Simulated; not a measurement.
# SrCo2As2: Hubbard U from linear response

Wanted: U for Co in SrCo2As2 without fitting to experiment.

Method: functionals named at each step; plane waves, collinear spin, no spin–orbit coupling.

## 1. Starting point

It takes space group I4/mmm (No. 139, tetragonal). Conventional cell: a = 3.982 Å, b = 3.982 Å, c = 11.449 Å, α = 90.00°, β = 90.00°, γ = 90.00°. Nearest to Sr lie 8 As at 3.29 Å and 8 Co at 3.49 Å. Co has 4 As at 2.30 Å and 4 Co at 2.82 Å and 4 Sr at 3.49 Å nearest. As has 4 Co at 2.30 Å and 4 Sr at 3.29 Å nearest. Farther neighbours are not listed.

The cell comes from a database of computed structures, and need not be the one that the compound takes in experiment.

## 2. Choosing the state

The response depends on the magnetic state, so a state is chosen first.

2 starts were run under PBE; the lowest per atom is taken, and its run is shown. Energies are taken at zero occupation width. All starts end ferromagnetic.

input.yaml reads:

```yaml
crystal:
  lattice:
    - [-1.990757298, 1.990757298, 5.724363181]
    - [1.990757298, -1.990757298, 5.724363181]
    - [1.990757298, 1.990757298, -5.724363181]
  atoms:
    - { symbol: Sr, position: [0.0, 0.0, 0.0] }
    - { symbol: Co, position: [0.75, 0.25, 0.5], spin: 2.0 }
    - { symbol: Co, position: [0.25, 0.75, 0.5], spin: 2.0 }
    - { symbol: As, position: [0.35135471, 0.35135471, 0.0] }
    - { symbol: As, position: [0.64864529, 0.64864529, 0.0] }
magnetization:
  spin_polarized: true
kpoints:
  mp_grid: { grid: [14, 14, 14] }
hamiltonian:
  xc: pbe
scf:
  occupations: { method: fermi_dirac, width: 0.09 }
output:
  eigenvalues: true
```

Command:

```console
$ dft run input.yaml --threads 2 --pin off --max-ram 5120MiB --backend cpu --events-out ev --progress --plain --runs-dir out
```

Numbers of over 12 decimals in the logs are rounded to 6 here.

The log of the run:

```text
basis.fft_grid_basis auto: the FFT boxes are laid along the combinations [[1, 0, 1], [0, 1, 1], [0, 0, 1]] of the cell's own vectors, 3.982, 3.982 and 6.379 Å long. The dense box has 27×27×45 points. Along the cell's own vectors, as sized, it would have 45×45×45, 2.78 times as many. Of the 16 symmetry operations that the crystal satisfies within crystal.symmetry.tolerance (time reversal apart; of a slab, those that k [...]
Engine: dft, aarch64-unknown-linux-gnu
Pseudopotentials: kind: paw
Pseudopotential: Sr, paw, valence charge 10, recommended cutoff 420 eV (normal), Sr.paw
Pseudopotential: Co, paw, valence charge 17, recommended cutoff 420 eV (normal), Co.paw
Pseudopotential: As, paw, valence charge 15, recommended cutoff 420 eV (normal), As.paw
Functional definition: PBE
  parameter kappa = 0.804
  parameter beta = 0.066725
  exchange = pbe_x(kappa = kappa, mu = beta*pi^2/3)
  correlation = pbe_c(beta = beta)
Crystal: 5 atoms, lattice volume = 90.745 Å³
Basis set: ecut = 420 eV, 1807 PW (Γ), FFT grids on a1+a3, a2+a3, a3
Bands: 47, of which v1, the nominal top of the filled ones, is band 37 counted from 1 (36 counted from 0)
Symmetry: 16 space group operations
Space group: I4/mmm (ITA 139), of the structure as read, at distance tolerance 4.5e-5 Å
Magnetic group: BNS 139.531 (UNI 1191), of the structure as read, at distance tolerance 4.5e-5 Å
k-points: 244 of 2744
Non-local potential: Sr, projectors of the file, l = 0: 3, l = 1: 2, l = 2: 2
Non-local potential: Co, projectors of the file, l = 0: 3, l = 1: 2, l = 2: 3, l = 3: 1
[...]
SCF 1 converged in 15 iterations: F = -23511.839327 eV  dr2 = 4.27e-9
[...]
SCF converged after 15 iterations
Magnetization: 1.0996 μB (37.5498 up, 36.4502 down)
Absolute magnetization: 1.2022 μB (∫|ρ↑−ρ↓|, with the PAW one-centre terms)
Spin contamination: 0.0418 ħ² per cell (⟨S²⟩ above its minimum at these occupations)
Per-site moments (μB) at R_I (Å): [(0.00969847, 1.357015), (0.537178, 0.950506), (0.537178, 0.950506), (0.00189027, 0.950506), (0.00189027, 0.950506)]
Free energy (F): -23511.839327 eV
Harris-Foulkes:  -23511.839327 eV  (|F-HF|=3.82e-9)
Internal energy: -23511.753532 eV  (E = F + TS)
E sigma→0 (E₀):  -23511.796430 eV
Entropy (-TS):   -0.085795 eV (-17.159 meV/atom)
Fermi energy:    13.023191 eV
--- Per-component energies (eV) ---
  E_band       = -1116.251646
  E_kinetic    = 1366.640924
  E_local      = -13060.856319  (includes V_loc(G=0)·N_el)
  E_nonlocal   = -219.630623
  E_hartree    = 6050.604898
  E_xc         = -651.745368
  E_vxc        = -733.859875  (∫ρ·V_xc dr)
  E_paw        = -9404.363385  (= ΣΔE_a)
  E_vpaw       = -569.763291  (= ΣTr[D̂ρ^β])
  E_aug_tail   = 0.000225  (compensation charges beyond the density's cutoff)
  E_ewald      = -7592.403884
  E_smearing   = -0.085795  (= −TS)
  E_closure    = -0.000000  (closes the sum)
  Σ components = -23511.839327   (vs F -23511.839327, Δ=0.00e0)
--- Band table (eV; the first three rows and the last of 488) ---
  k-point 0 ↑: bands = [... 33 lower, 11.8835, 12.1349, 12.1349, 12.1713, 13.7771, 14.9825, 14.9825, 15.6389, ... 6 higher]
  k-point 1 ↑: bands = [... 33 lower, 11.8347, 11.9102, 12.0678, 12.3740, 13.6031, 14.4371, 15.2896, 16.1666, ... 6 higher]
  k-point 2 ↑: bands = [... 33 lower, 11.7136, 11.7268, 11.8950, 12.5063, 13.3055, 13.8278, 15.8461, 15.9427, ... 6 higher]
  k-point 243 ↓: bands = [... 33 lower, 12.6010, 12.6010, 12.8860, 13.2354, 13.2987, 14.4793, 15.4154, 15.4154, ... 6 higher]
```

Wall time 81 s (2 threads of Arm Neoverse V2, shared host); peak memory 1.4 GiB.

Reading the cycles: dr2 is the Hartree energy of the density residual (eV), the measure of convergence; HF is the Harris–Foulkes estimate of the energy, which meets the free energy F at convergence.

| start | atoms | final state | energy (meV an atom) |
| --- | --- | --- | --- |
| parallel ++ | 5 | ferromagnetic | 0.0 |
| compensated +− | 5 | ferromagnetic | 0.0 |

Spin moment in the sphere by atom:

| atom | spin moment in the sphere (μB) |
| --- | --- |
| Sr1 | 0.010 |
| Co2 | 0.537 |
| Co3 | 0.537 |
| As4 | 0.002 |
| As5 | 0.002 |

Spin density of the compensated +− start:

Spin density in the ac plane of the conventional cell at fractional y = 0.000, with atoms of Sr and Co and As within 0.2 Å of it.

Values in e/Å³, 24 rows by 14 columns, each cell a mean:
```
 0.0  0.0  0.0  0.0  0.0  0.0  0.0  0.0  0.0  0.0  0.0  0.0  0.0  0.0
 0.0  0.0  0.0  0.0  0.0  0.0  0.0  0.0  0.0  0.0  0.0  0.0  0.0  0.0
 0.0  0.0  0.0  0.0  0.0  0.0  0.0  0.0  0.0  0.0  0.0  0.0  0.0  0.0
 0.0  0.0  0.0  0.0  0.0  0.0  0.0  0.0  0.0  0.0  0.0  0.0  0.0  0.0
 0.0  0.0  0.0  0.0  0.0  0.0 -0.1 -0.1  0.0  0.0  0.0  0.0  0.0  0.0
 0.0  0.0  0.0  0.0  0.0 -0.2 -0.9 -1.4 -0.5 -0.1  0.0  0.0  0.0  0.0
 0.0  0.0  0.0  0.0  0.0 -0.1 -0.5 -0.7 -0.3  0.0  0.0  0.0  0.0  0.0
 0.0  0.0  0.0  0.0  0.0  0.0  0.0  0.0  0.0  0.0  0.0  0.0  0.0  0.0
 0.0  0.0  0.0  0.0  0.0  0.0  0.0  0.0  0.0  0.0  0.0  0.0  0.0  0.0
 0.0  0.0  0.0  0.0  0.0  0.0  0.0  0.0  0.0  0.0  0.0  0.0  0.0  0.0
 0.0  0.0  0.0  0.0  0.0  0.0  0.0  0.0  0.0  0.0  0.0  0.0  0.0  0.0
 0.0  0.0  0.0  0.0  0.0  0.0  0.0  0.0  0.0  0.0  0.0  0.0  0.0  0.0
 0.0  0.0  0.0  0.0  0.0  0.0  0.0  0.0  0.0  0.0  0.0  0.0  0.0  0.0
 0.0  0.0  0.0  0.0  0.0  0.0  0.0  0.0  0.0  0.0  0.0  0.0  0.0  0.0
 0.0  0.0  0.0  0.0  0.0  0.0  0.0  0.0  0.0  0.0  0.0  0.0  0.0  0.0
 0.0  0.0  0.0  0.0  0.0  0.0  0.0  0.0  0.0  0.0  0.0  0.0  0.0  0.0
 0.0  0.0  0.0  0.0  0.0  0.0 -0.1 -0.1  0.0  0.0  0.0  0.0  0.0  0.0
 0.0  0.0  0.0  0.0  0.0 -0.2 -0.9 -1.4 -0.5 -0.1  0.0  0.0  0.0  0.0
 0.0  0.0  0.0  0.0  0.0 -0.1 -0.5 -0.7 -0.3  0.0  0.0  0.0  0.0  0.0
 0.0  0.0  0.0  0.0  0.0  0.0  0.0  0.0  0.0  0.0  0.0  0.0  0.0  0.0
 0.0  0.0  0.0  0.0  0.0  0.0  0.0  0.0  0.0  0.0  0.0  0.0  0.0  0.0
 0.0  0.0  0.0  0.0  0.0  0.0  0.0  0.0  0.0  0.0  0.0  0.0  0.0  0.0
 0.0  0.0  0.0  0.0  0.0  0.0  0.0  0.0  0.0  0.0  0.0  0.0  0.0  0.0
 0.0  0.0  0.0  0.0  0.0  0.0  0.0  0.0  0.0  0.0  0.0  0.0  0.0  0.0
```
Columns run along a (4.0 Å), rows up along c (11.4 Å), edges of the conventional cell, whose origin can differ from the input's. Atoms in or near the plane, at fractional coordinates: Sr at (0.00, 0.00), Co at (0.50, 0.75), Co at (0.50, 0.25), As at (0.00, 0.35), As at (0.00, 0.65).

## 3. PBE

A run without U, to see what the plain functional makes of this start.

Edit input.yaml of step 2 so:

```diff
@@ -7,4 +7,4 @@
     - { symbol: Sr, position: [0.0, 0.0, 0.0] }
-    - { symbol: Co, position: [0.75, 0.25, 0.5], spin: 2.0 }
-    - { symbol: Co, position: [0.25, 0.75, 0.5], spin: 2.0 }
+    - { symbol: Co, position: [0.75, 0.25, 0.5], spin: 0.6 }
+    - { symbol: Co, position: [0.25, 0.75, 0.5], spin: 0.6 }
     - { symbol: As, position: [0.35135471, 0.35135471, 0.0] }
@@ -18,3 +18,3 @@
 scf:
-  occupations: { method: fermi_dirac, width: 0.09 }
+  occupations: { method: fermi_dirac, width: 0.1 }
 output:
```

The log of the run:

```text
[...]
Crystal: 5 atoms, lattice volume = 90.745 Å³
Basis set: ecut = 420 eV, 1807 PW (Γ), FFT grids on a1+a3, a2+a3, a3
Bands: 46, of which v1, the nominal top of the filled ones, is band 37 counted from 1 (36 counted from 0)
Symmetry: 16 space group operations
[...]
k-points: 244 of 2744
[...]
Starting moments: Σ|m| = 1.2 μB on 2 of 5 sites
[...]
SCF iter   1: F=—  HF=-23512.137014 eV  |F-HF|=—  |Δ(HF+E_count)|=         —  Δρ=8.70e-2 (↑8.70e-2 ↓3.99e-2)  dr2=1.18e1  dr2_m=5.47e-1  M=0.345 μB ∫|m|=0.453 μB  β_m=0.30  ethr=3.10e-3  ⟨swp⟩=7.3  Hψ=96368  notcnv=0  defer=55
[...]
SCF iter  15: F=-23511.849512 eV  HF=-23511.849512 eV  |F-HF|=2.87e-9  |Δ(HF+E_count)|=  4.40e-10  Δρ=1.06e-6 (↑9.56e-7 ↓1.06e-6)  dr2=3.51e-9  dr2_m=2.58e-12  M=1.079 μB ∫|m|=1.179 μB  ethr=1.04e-11  ⟨swp⟩=8.2  Hψ=70530  notcnv=0
SCF 1 converged in 15 iterations: F = -23511.849512 eV  dr2 = 3.51e-9
[...]
SCF converged after 15 iterations
Magnetization: 1.0787 μB (37.5393 up, 36.4607 down)
Absolute magnetization: 1.1793 μB (∫|ρ↑−ρ↓|, with the PAW one-centre terms)
[...]
Per-site moments (μB) at R_I (Å): [(0.00927681, 1.357015), (0.527345, 0.950506), (0.527345, 0.950506), (0.00194861, 0.950506), (0.00194861, 0.950506)]
Free energy (F): -23511.849512 eV
[...]
Internal energy: -23511.741030 eV  (E = F + TS)
E sigma→0 (E₀):  -23511.795271 eV
Entropy (-TS):   -0.108481 eV (-21.696 meV/atom)
Fermi energy:    13.022863 eV
[...]
--- Band table (eV; the first three rows and the last of 488) ---
  k-point 0 ↑: bands = [... 33 lower, 11.8859, 12.1367, 12.1367, 12.1801, 13.7790, 14.9838, 14.9838, 15.6394, ... 5 higher]
  k-point 1 ↑: bands = [... 33 lower, 11.8371, 11.9148, 12.0696, 12.3799, 13.6049, 14.4387, 15.2910, 16.1669, ... 5 higher]
  k-point 2 ↑: bands = [... 33 lower, 11.7164, 11.7308, 11.8968, 12.5124, 13.3073, 13.8298, 15.8470, 15.9443, ... 5 higher]
  k-point 243 ↓: bands = [... 33 lower, 12.5966, 12.5966, 12.8853, 13.2248, 13.2945, 14.4763, 15.4126, 15.4126, ... 5 higher]
```

Elapsed: 79 s, on 2 threads; peak memory 1.4 GiB; 2.6 min of CPU time.

This step gave:

* magnetization: 1.079 μB
* final state: ferromagnetic
* largest moment: 0.527 μB

## 4. PBE, one cell

The cheapest recipe shifts the site in the one cell.

Edit input.yaml of step 3 so:

```diff
@@ -14,5 +14,6 @@
 kpoints:
-  mp_grid: { grid: [14, 14, 14] }
+  mp_grid: { grid: [10, 10, 10] }
 hamiltonian:
   xc: pbe
+  hubbard: { sites: [{ species: Co, l: d, u_eff: linear-response }] }
 scf:
```

The log of the run:

```text
[...]
Sr: projections on atomic orbitals take those of the free atom [Ar 3d10] 4s2 4p6 5s2, of charge +0.00 (hamiltonian.pseudopotentials.projection_atoms); the dataset's partial waves leave at most 2.8e-6 of an orbital's norm unspanned inside its sphere
Co: projections on atomic orbitals take those of the free atom [Ne] 3s2 3p6 3d7 4s2, of charge +0.00 (hamiltonian.pseudopotentials.projection_atoms); the dataset's partial waves leave at most 1.4e-6 of an orbital's norm unspanned inside its sphere
As: projections on atomic orbitals take those of the free atom [Ar] 3d10 4s2 4p3, of charge +0.00 (hamiltonian.pseudopotentials.projection_atoms); the dataset's partial waves leave at most 1.7e-6 of an orbital's norm unspanned inside its sphere
[...]
davidson cushion auto → off  (block headroom 8 ≥ Hubbard manifold empty extent 3; pin scf.eigensolver.cushion to override)
LR-U cycle 1: input U_eff = [0.000, 0.000] eV
Crystal: 5 atoms, lattice volume = 90.745 Å³
Basis set: ecut = 420 eV, 1807 PW (Γ), FFT grids on a1+a3, a2+a3, a3
Bands: 46, of which v1, the nominal top of the filled ones, is band 37 counted from 1 (36 counted from 0)
Symmetry: 16 space group operations
[...]
k-points: 102 of 1000
[...]
Starting moments: Σ|m| = 1.2 μB on 2 of 5 sites
[...]
iter 1 solved again at ethr=1.73e-3 eV; its pass at ethr=1.00e-1 eV (dr2=1.28e0 eV) is discarded
[...]
SCF iter   9: F=—  HF=-23511.847120 eV  |F-HF|=—  |Δ(HF+E_count)|=   1.10e-3  Δρ=8.51e-4 (↑8.51e-4 ↓2.44e-4)  dr2=7.33e-4  dr2_m=9.59e-5  M=1.023 μB ∫|m|=1.111 μB  β_m=0.30  ethr=4.45e-7  ⟨swp⟩=4.0  Hψ=24995  notcnv=0
[...]
spin-set hold released at iteration 9 (site moments contracting): the magnetisation degrees of freedom join the quasi-Newton model from the next iteration; the mixer history was flushed
SCF iter  10: F=—  HF=-23511.847952 eV  |F-HF|=—  |Δ(HF+E_count)|=   8.32e-4  Δρ=6.08e-4 (↑6.08e-4 ↓4.33e-4)  dr2=6.47e-5  dr2_m=2.20e-4  M=1.029 μB ∫|m|=1.118 μB  β_m=0.65  ethr=4.45e-7  ⟨swp⟩=3.3  Hψ=18287  notcnv=0
[...]
SCF iter  22: F=-23511.849471 eV  HF=-23511.849471 eV  |F-HF|=0.00e0  |Δ(HF+E_count)|=    0.00e0  Δρ=2.17e-8 (↑2.17e-8 ↓2.09e-8)  dr2=1.45e-12  dr2_m=9.08e-15  M=1.074 μB ∫|m|=1.175 μB  ethr=1.57e-12 (applied; sched 1.00e-12)  ⟨swp⟩=2.0  Hψ=17282  notcnv=0
SCF 1 converged in 22 iterations: F = -23511.849471 eV  dr2 = 1.45e-12
[...]
Symmetry: 8 space group operations
k-points: 102 of 1000 (time reversal used)
[...]
Starting moments: Σ|m| = 1.2 μB on 2 of 5 sites; this step starts from the density that it was given
[...]
eigensolver tolerance schedule calibrated: the retry pair's looser diagonalisation under-reported the residual by θ = 0.50 (0.24/decade); ethr = c·dr2/N_el runs at the constant in force after the calibration composes with the one it found (an armed cap, an earlier calibration), c = 1.8e-2
[...]
SCF 2 converged in 17 iterations: F = -23511.748915 eV  dr2 = 7.57e-13
LR-U cycle 1: largest |computed − input| of the U and V asked for = 6.8299 eV
LR-U result after 1 cycle(s), on one cell, whose images are shifted too, at d_alpha = 0.0125 eV:
  orbit [1, 2]: n₀ = 8.0452, χ₀ = -0.8623 eV⁻¹, χ = -0.1245 eV⁻¹, U = 6.830 eV (written back: yes)
Signs of the perturbation — each orbit's converged response is one sign's alone; on orbit [1, 2], the minus sign is not solved: the plus sign's trace and free energy read its response alike
[...]
SCF 3 converged in 24 iterations: F = -23503.235246 eV  dr2 = 2.15e-8
[...]
Symmetry: 4 space group operations
k-points: 282 of 1000
[...]
SCF 4 converged in 3 iterations: F = -23503.235246 eV  dr2 = 3.44e-9
[...]
SCF 5 converged in 8 iterations: F = -23504.533123 eV  dr2 = 7.25e-9
[...]
SCF 6 converged in 2 iterations: F = -23504.533123 eV  dr2 = 3.16e-9
Symmetry: 2 space group operations
k-points: 282 of 1000 (time reversal used)
[...]
SCF 7 converged in 2 iterations: F = -23504.533123 eV  dr2 = 2.39e-8
k-points: 171 of 1000 (time reversal used)
[...]
SCF 8 converged in 4 iterations: F = -23504.533122 eV  dr2 = 1.17e-8
[...]
an SCF along what the orbitals of the run's state read of its open shells (or to have them read: on a GPU, or by another smearing), with 12 of the crystal's symmetry operations given up (171 k-points in place of 102), reached no lower state that the run goes on to. This is no proof of a minimum
SCF converged after 2 iterations
Magnetization: 3.5848 μB (38.7924 up, 35.2076 down)
Absolute magnetization: 3.9762 μB (∫|ρ↑−ρ↓|, with the PAW one-centre terms)
[...]
Per-site moments (μB) at R_I (Å): [(0.00818381, 1.357015), (1.756393, 0.950506), (1.756393, 0.950506), (-0.052753, 0.950506), (-0.052753, 0.950506)]
Free energy (F): -23504.533123 eV
[...]
Internal energy: -23504.480659 eV  (E = F + TS)
E sigma→0 (E₀):  -23504.506891 eV
Entropy (-TS):   -0.052463 eV (-10.493 meV/atom)
Fermi energy:    12.985653 eV
[...]
--- Band table (eV; the first three rows and the last of 204) ---
  k-point 0 ↑: bands = [... 33 lower, 8.6930, 9.6347, 10.4706, 10.4706, 13.9176, 14.1376, 14.1376, 15.4786, ... 5 higher]
  k-point 1 ↑: bands = [... 33 lower, 8.6037, 9.6219, 10.3037, 10.3184, 13.0503, 13.2411, 15.1910, 15.3110, ... 5 higher]
  k-point 2 ↑: bands = [... 33 lower, 8.4219, 9.5118, 9.8850, 10.0823, 12.2379, 12.2587, 14.9901, 16.4522, ... 5 higher]
  k-point 101 ↓: bands = [... 33 lower, 12.4993, 13.0915, 13.0915, 13.6702, 15.4018, 15.5247, 17.0871, 17.3983, ... 5 higher]
Occupation matrices written to <dir>
```

It took 13 min on 2 threads; peak memory 3.8 GiB; 25 min of CPU time.

Site by site:

| site | electrons | χ₀ (1/eV) | χ (1/eV) | U (eV) |
| --- | --- | --- | --- | --- |
| Co2 and 1 alike | 8.045 | -0.8623 | -0.1245 | 6.83 |

For Co2 the on-site elements alone give 1/χ₀ − 1/χ = 6.87 eV, the inverses of the full matrices 6.65 eV, and the program reports 6.83 eV, after an interpolation towards a dense mesh that it makes on unshifted meshes and on single cells of several shells. The state, moments and gap printed next belong to the closing SCF at this U.

Read from the output:

| Quantity | Value |
| --- | --- |
| magnetization | 3.585 μB |
| final state | ferromagnetic |
| largest moment | 1.756 μB |

U on Co is 6.83 eV. All images of the site are shifted together here, so the value is not converged.

The run warns that the state on which the response was measured is in doubt.

[end of part 1 of 2]

[Logs and program files are shortened in this print: banners, set-up blocks, solver, clock and traceback lines can be left out without a mark of their own.]

[Logs are printed without paths, hosts, clocks, repeated set-up lines and the standing remarks that a program may print on its own settings, such as how far it seeks lower states.]

[Hosts, paths, dates, database ids (printed as entryN), source tags and the programs' standing remarks are cut or masked in the printed files.]

[Where a cell is said to come from a database of computed structures, the database is the Materials Project.]
